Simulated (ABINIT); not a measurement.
# Rhodium (Fm-3m): electron-phonon coupling, part 2 of 2

Wanted: the coupling constant λ of Rhodium (Fm-3m) at ambient pressure.

ABINIT 10.8.3; DFT LDA, scalar-relativistic, plane waves, PseudoDojo norm-conserving pseudopotentials.

So far, electron-phonon coupling constant: step 10 (electron-phonon sums) 0.520. Also logarithmic mean frequency weighted by the coupling (K): step 10 254. The relaxed cell has a = 3.757 Å (conventional setting).

The database entry behind the starting cell differs from later determinations by our own check (an axis about 0.2 % short against later determinations), so it need not match the best structure at ambient conditions.

**11. Electron-phonon sums (continued)**

Couplings of single modes at the solved wavevectors; frequencies and widths converted from Hartree. Mode couplings:

```
 q (fractions)  mode  frequency (cm⁻¹)  lambda  linewidth (GHz)
      0.25 0 0     1               105  0.1779            27.67
      0.25 0 0     2               105  0.1779            27.67
      0.25 0 0     3             210.1  0.0814            50.75
       0.5 0 0     1             147.3  0.1262            38.64
       0.5 0 0     2             147.3  0.1262            38.64
       0.5 0 0     3             257.2  0.0596             55.7
   0.25 0.25 0     1               143  0.1255            36.22
   0.25 0.25 0     2               143  0.1255            36.22
   0.25 0.25 0     3             219.4  0.0479            32.59
    0.5 0.25 0     1             172.4  0.1275            53.49
    0.5 0.25 0     2             189.5  0.2153            109.2
    0.5 0.25 0     3               240  0.0994            80.84
  -0.25 0.25 0     1             148.5   0.187            58.22
  -0.25 0.25 0     2             180.8  0.2225            102.7
  -0.25 0.25 0     3             237.8  0.0929            74.19
     0.5 0.5 0     1             195.2  0.1854            99.74
     0.5 0.5 0     2             195.2  0.1854            99.74
     0.5 0.5 0     3               248  0.1765            153.3
-0.25 0.5 0.25     1             196.4  0.1677            91.31
-0.25 0.5 0.25     2             215.5  0.1316             86.3
-0.25 0.5 0.25     3             215.5  0.1316             86.3
```

ω_log is not in the output file: it is worked out here from the mode couplings with the weights of the stars. The run also writes an interpolated α²F; it is smeared by 3 meV, which distorts soft spectra, and is not used here.

λ sums to 0.43 on the q mesh, where the acoustic modes at Γ count as zero, against 0.52 by tetrahedra; the strongest single coupling, 0.22, is that of mode 2 at q = (-0.25 0.25 0).

**12. Coupling on the Fermi surface**

The same sum with Gaussians of 0.27 eV shows how far λ hangs on the way of summing.

File eph.abi:

```
# electron-phonon driver
optdriver 7
eph_task 1
getwfk_filepath "nscfo_WFK"
getddb_filepath "all_DDB"
getdvdb_filepath "all_DVDB"
ddb_ngqpt 4 4 4
eph_intmeth 1
eph_fsmear 0.01
eph_fsewin 0.15
symdynmat 0
dipdip 0
dipquad 0
quadquad 0
ph_ngqpt 12 12 12
ph_nqshift 1
ph_qshift 0.0 0.0 0.0
ph_intmeth 1
ph_smear 3.0 meV
ph_ndivsm 8
ph_nqpath 3
ph_qpath 
    0.0 0.0 0.0
    0.5 0.0 0.5
    0.625 0.25 0.625
prtphdos 0

# basis, mesh and filling
ecut 40.0
ngkpt 24 24 24
nshiftk 1
shiftk 0.0 0.0 0.0
istwfk *1
occopt 7
tsmear 0.01
nband 15
nstep 100
diemac 1000000.0
prtebands 0
prtgsr 0

# cell and atoms
acell 5.020191108 5.020191108 5.020191108
rprim 
    0.0 0.7071067812 0.7071067812
    0.7071067812 0.0 0.7071067812
    0.7071067812 0.7071067812 0.0
ntypat 1
znucl 45
natom 1
typat 1
xred 
    0.0 0.0 0.0
pp_dirpath "./pseudo"
pseudos "Rh.upf"
```

The run is started by

```
> OMP_NUM_THREADS=1 mpirun -n 8 abinit eph.abi > eph.log
```

Run time: 1.8 min. Hardware: 8 MPI ranks of Arm Neoverse V2, shared host.

Numbers from this step:

```yaml
electron_phonon_coupling_constant: 0.4408
logarithmic_mean_frequency_weighted_by_the_coupling: 255.9 K
```

Couplings of single modes at the solved wavevectors; frequencies and widths converted from Hartree. Mode couplings:

```
 q (fractions)  mode  frequency (cm⁻¹)  lambda  linewidth (GHz)
      0.25 0 0     1               105  0.1718            26.73
      0.25 0 0     2               105  0.1718            26.73
      0.25 0 0     3             210.1  0.0786            49.01
       0.5 0 0     1             147.3  0.1511            46.29
       0.5 0 0     2             147.3  0.1511            46.29
       0.5 0 0     3             257.2  0.0805            75.18
   0.25 0.25 0     1               143  0.1268             36.6
   0.25 0.25 0     2               143  0.1268             36.6
   0.25 0.25 0     3             219.4   0.054            36.69
    0.5 0.25 0     1             172.4  0.1442            60.53
    0.5 0.25 0     2             189.5  0.2118            107.4
    0.5 0.25 0     3               240  0.1102            89.62
  -0.25 0.25 0     1             148.5  0.1819            56.63
  -0.25 0.25 0     2             180.8  0.1899            87.63
  -0.25 0.25 0     3             237.8  0.0907            72.42
     0.5 0.5 0     1             195.2  0.1803               97
     0.5 0.5 0     2             195.2  0.1803               97
     0.5 0.5 0     3               248  0.1448            125.7
-0.25 0.5 0.25     1             196.4  0.2028            110.4
-0.25 0.5 0.25     2             215.5  0.1652            108.3
-0.25 0.5 0.25     3             215.5  0.1652            108.3
```

ω_log is not in the output file: it is worked out here from the mode couplings with the weights of the stars. The run also writes an interpolated α²F; it is smeared by 3 meV, which distorts soft spectra, and is not used here.

λ sums to 0.44 on the q mesh, where the acoustic modes at Γ count as zero, against 0.52 by tetrahedra; the strongest single coupling, 0.21, is that of mode 2 at q = (0.5 0.25 0).

**13. The ways of summing compared**

On a dense enough mesh, tetrahedra and narrow Gaussians give the same coupling.

λ by way of summing:

```
Fermi-surface sums  lambda (q mesh)  ω_log (K)  CPU time (s)
        tetrahedra           0.5201      253.7         524.4
 Gaussian 0.005 Ha           0.4282      254.3           870
  Gaussian 0.01 Ha           0.4408      255.9         867.5
```

An estimate of Tc was made after this but is left out: it hangs exponentially on λ, which these sums or this cell don't settle.

On the q mesh λ spans 0.43 to 0.52, the two Gaussian sums agreeing with each other and not with the tetrahedra, so it is not settled.

**14. Results**

```json
{
  "space group after relaxation": "Fm-3m",
  "volume per atom": "13.3 Å³",
  "q mesh": "4×4×4",
  "lowest mode on the q mesh (acoustic ones at the zone centre apart)": "105.1 cm⁻¹",
  "zero-point energy per atom": "34.6 meV",
  "heat capacity at 300 K": "23.3 J/(mol atoms K)",
  "vibrational entropy at 300 K": "29.5 J/(mol atoms K)",
  "electron-phonon coupling constant": "0.520",
  "logarithmic mean frequency weighted by the coupling": "253.7 K",
  "density of states at the Fermi level": "1.21 states/eV/cell",
  "imaginary modes on the q mesh": "none"
}
```

In words: These meshes don't fix the electron-phonon coupling of Rhodium (Fm-3m): λ on the q mesh runs from 0.43 to 0.52 with the way of summing. Rhodium (Fm-3m) is dynamically stable on the 4×4×4 mesh; its spectrum reaches 257 cm⁻¹. The base run prints -1.3 GPa, mostly the error of a finite basis; the relaxation, with a smoothed and higher cutoff, had brought the cell to rest. These are harmonic frequencies at zero temperature: anharmonic shifts and linewidths and thermal expansion are left out. In a metal the frequencies hang on the k mesh and the smearing, most of all near Kohn anomalies.

[Host names and launcher messages were left out of these logs when they were recorded.]

[Logs are printed without paths, hosts, clocks, repeated set-up lines and the standing remarks that a program may print on its own settings, such as how far it seeks lower states.]

[Hosts, paths, dates, database ids (printed as entryN), source tags and the programs' standing remarks are cut or masked in the printed files.]
